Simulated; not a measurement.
# RbIO3 (R3m): H_i (bond centre, by O), q = +1, part 2 of 2

How does the lattice of RbIO3 (R3m) respond to H_i (bond centre, by O) at charge +1, and which states lie at the filling edge? The model is a cell of 60 host atoms with 1 H put in.

Plane-wave PAW DFT, PBEsol; relaxation and single points of a defect supercell at fixed charge in a uniform background.

So far. Step 3 (Single point): Under PBEsol at the first k-point of a 2×2×2 shifted mesh, the highest filled state is spread over 41 of 61 atoms, and the lowest empty one, 3.09 eV above it, is spread over 22 of 61 atoms.

## Step 3: Single point (continued)

Valence density in the ab plane at fractional z = 0.318, through the centre, with atoms of Rb and I and O within 0.45 Å of it. It is the smooth field of the valence electrons, not physical close to the nuclei.

Ten steps, logarithmic in the rise over the least value, from '_' (0 e/Å³) to '@' (16 e/Å³), each cell a mean:
```
________________________........________..::::::..______
......__________________....::....______________________
......__________________..::::::::..____........________
__..____________________..::::::::..__..::------....____
....__________________..::------::..__..::==**++--::::::
==--..________________..--++**++--..____..==****++----==
%%**--..______________..--**####++::..____::==++====++%%
@@%%++--..____..________..==**##**--..______..::----++@@
%%%%**--....::----::..__....--====::..__________..::--**
++++==::....--++**++--::............______________..::--
----::......::++####**--::::....____________________::--
----::..____..==**##**==::::::::..__________________..::
::::....______..--====--::::::::..____________________..
......__________............::....______________________
________....::....__________......______________________
________::--==--::..________________________________....
::..____::==++++==--..____________________________..::--
++==::....--++++++==::____________________________::==++
##**==....::====++==::..______________....________..==**
##**==::____..------::______________::----::..____..::++
====--..________......____________..--==++==--::____..::
........__________________________..::==++++++--..______
__________________________..________..--++++++==::______
________________________........______..--====--::______
```
Columns run along a (10.1 Å), rows up along b (10.1 Å). Atoms in or near the plane, at fractional coordinates: Rb at (0.76, 0.09), I at (0.01, 0.67), O at (0.32, 0.55), O at (0.80, 0.76), O at (0.01, 0.21), O at (0.52, 0.71).

## Step 4: A variation

The same structure is run with another model, to see what that does to the forces and levels; the change is named below.

File qp1.try0/input.yaml:

```yaml
crystal:
  lattice:
    - [-3.1548727, 5.46439986, 7.83265126]
    - [6.3097454, 5.0e-08, 7.8326513]
    - [6.3097454, 10.92879962, -7.0e-08]
  atoms:
    - { symbol: Rb, position: [0.24904349, 0.25727236, 0.36087663] }
    - { symbol: Rb, position: [0.25944482, 0.59595501, 0.02732745] }
[... 1 atom line left out ...]
    - { symbol: Rb, position: [0.76231396, 0.09184234, 0.27973249] }
    - { symbol: Rb, position: [0.76047577, 0.43198302, 0.44826573] }
[... 5 atom lines left out ...]
    - { symbol: I, position: [0.51022826, 0.52068417, 0.22415621] }
[... 2 atom lines left out ...]
    - { symbol: O, position: [0.3173668, 0.54857773, 0.307674] }
[... 2 atom lines left out ...]
    - { symbol: O, position: [0.79793288, 0.43879122, 0.18624405] }
[... 5 atom lines left out ...]
    - { symbol: O, position: [0.52543364, 0.31655042, 0.43499734] }
    - { symbol: O, position: [0.48704874, 0.67733331, 0.10036032] }
[... 4 atom lines left out ...]
    - { symbol: O, position: [0.53240479, 0.37302609, 0.15805701] }
    - { symbol: O, position: [0.52197558, 0.7083811, 0.32636823] }
[... 1 atom line left out ...]
    - { symbol: Rb, position: [0.24458366, 0.61184586, 0.54205482] }
[... 28 atom lines left out ...]
    - { symbol: H, position: [0.42167901, 0.37814913, 0.42608716] }
  host:
    repeats: [1, 1, 2]
    atoms:
      - { symbol: Rb, position: [0.2571769, 0.2571769, 0.7428231] }
      - { symbol: Rb, position: [0.2571769, 0.59051023, 0.07615644] }
      # ... 28 more atoms of the perfect host
total_charge: 1
basis:
  ecutwfc: 420
  xc_grid: 2
hamiltonian:
  xc: pbesol
  dispersion: d3bj
kpoints:
  mp_grid: { grid: [1, 1, 1], shift: [0.25, 0.25, 0.25] }
scf:
  occupations: { method: fixed }
  max_iter: 80
output:
  forces: true
  eigenvalues: true
  charged_corrections:
    epsilon: [4.11, 4.11, 3.51]
    static_epsilon: [9.15, 9.15, 7.48]
    defect_position: [0.509396, 0.436964, 0.317734]
```

Command:

```
$ dft run input.yaml --threads 4 --pin off --max-ram 7536MiB --backend cpu --events-out ev --progress --plain --runs-dir out
```

Elapsed: 23 s, on 4 threads of Arm Neoverse V2, shared host; peak memory 2 GiB; 89 s of CPU time.

The change under test: hamiltonian.dispersion = "d3bj". Keys that steer the run, such as step limits, occupations and the start, can differ too, as the input shows.

With another functional, other potentials or another cell content the total energies don't compare. The largest force component is 0.014 eV/Å, against 0.014 at the end of the first run.

From the caveats of place-levels on the PBEsol run of this state at a 2×2×2 shifted mesh, each cut to its opening words:

- charge +1: it parts from the run at its places by a charge that spreads by about 3.2 Å along one vector (1.6 Å or more is wide), by its potential at epsilon [4.11, 4.11, [...]
- charge +1: the host's ions (past the first shell or, of a walk that freed a part, those that it held) aren't shown at rest: they stand up to 0.660 Å off their sites, 2.14 [...]
- charge +1: the far atoms show a dipole or second moment of the defect's charge, for which the correction takes or leaves out 0.062 eV: further moments aren't read, and [...]
- charge +1: its sublattices stand up to 0.0284 Å off the host's, which by the two runs' forces adds about +0.04 eV to its energy against the host's, and moves the band [...]

## Step 5: Outcome

```yaml
charge: +1
total_moment: none, the run has no spin polarisation
energy_gained_in_the_first_finished_relaxation_of_this_state_as_set_up: 30.25 eV, from the start as set up
largest_displacement_from_the_places_given_at_the_start: 1.47 Å
neighbours_of_h61: O 0.99, O 2.04, I 2.49, O 2.53, I 2.58, Rb 2.82 Å
highest_filled_state_at_the_first_k_point: spread over 41 of 61 atoms
lowest_empty_state_at_the_first_k_point: 3.09 eV above it, spread over 22 of 61 atoms
```

What this shows: At charge +1 the cell relaxes by 30.25 eV from its start (a figure that depends in part on that start) in its first finished relaxation; after the last one (PBEsol) atoms stand up to 1.47 Å from the places given at the start; at the first k-point the highest filled state is spread over 41 of 61 atoms and the lowest empty one lies 3.09 eV above it. place-levels (PBEsol) holds charge +1 at 0 μB, and puts (+1/0) at 1.96 eV (no change of the lowest state) above the valence top, with a gap of 2.45 eV. The energy fell by 30.251 eV from the randomly displaced start; against the sites as typed, H61 ends farthest off, by 1.47 Å, once the mean shift is taken out. H61 ends 1.47 Å from where it was put, so the defect's name tells the start alone. Against a neutral run at the same places, place-levels reads the difference in charge as wide (3.20 Å where it is widest against the cell, wide from 1.55 Å); the carrier so read can be that of either run. Keep in mind: PBEsol makes the gap too small and tends to spread out bound carriers; spin–orbit coupling, which can matter with heavy atoms, is left out; force components of up to 0.13 eV/Å remain in a run at the final settings.

[Logs are printed without paths, hosts, clocks, repeated set-up lines and the standing remarks that a program may print on its own settings, such as how far it seeks lower states.]

[Hosts, paths, dates, database ids (printed as entryN), source tags and the programs' standing remarks are cut or masked in the printed files.]

[A defect's name tells the site on which it was built; relaxed atoms can leave that site.]

[For some hosts the program warned that the k-mesh of the response run may be too coarse for force constants and the static dielectric constant; such warnings are not shown here.]
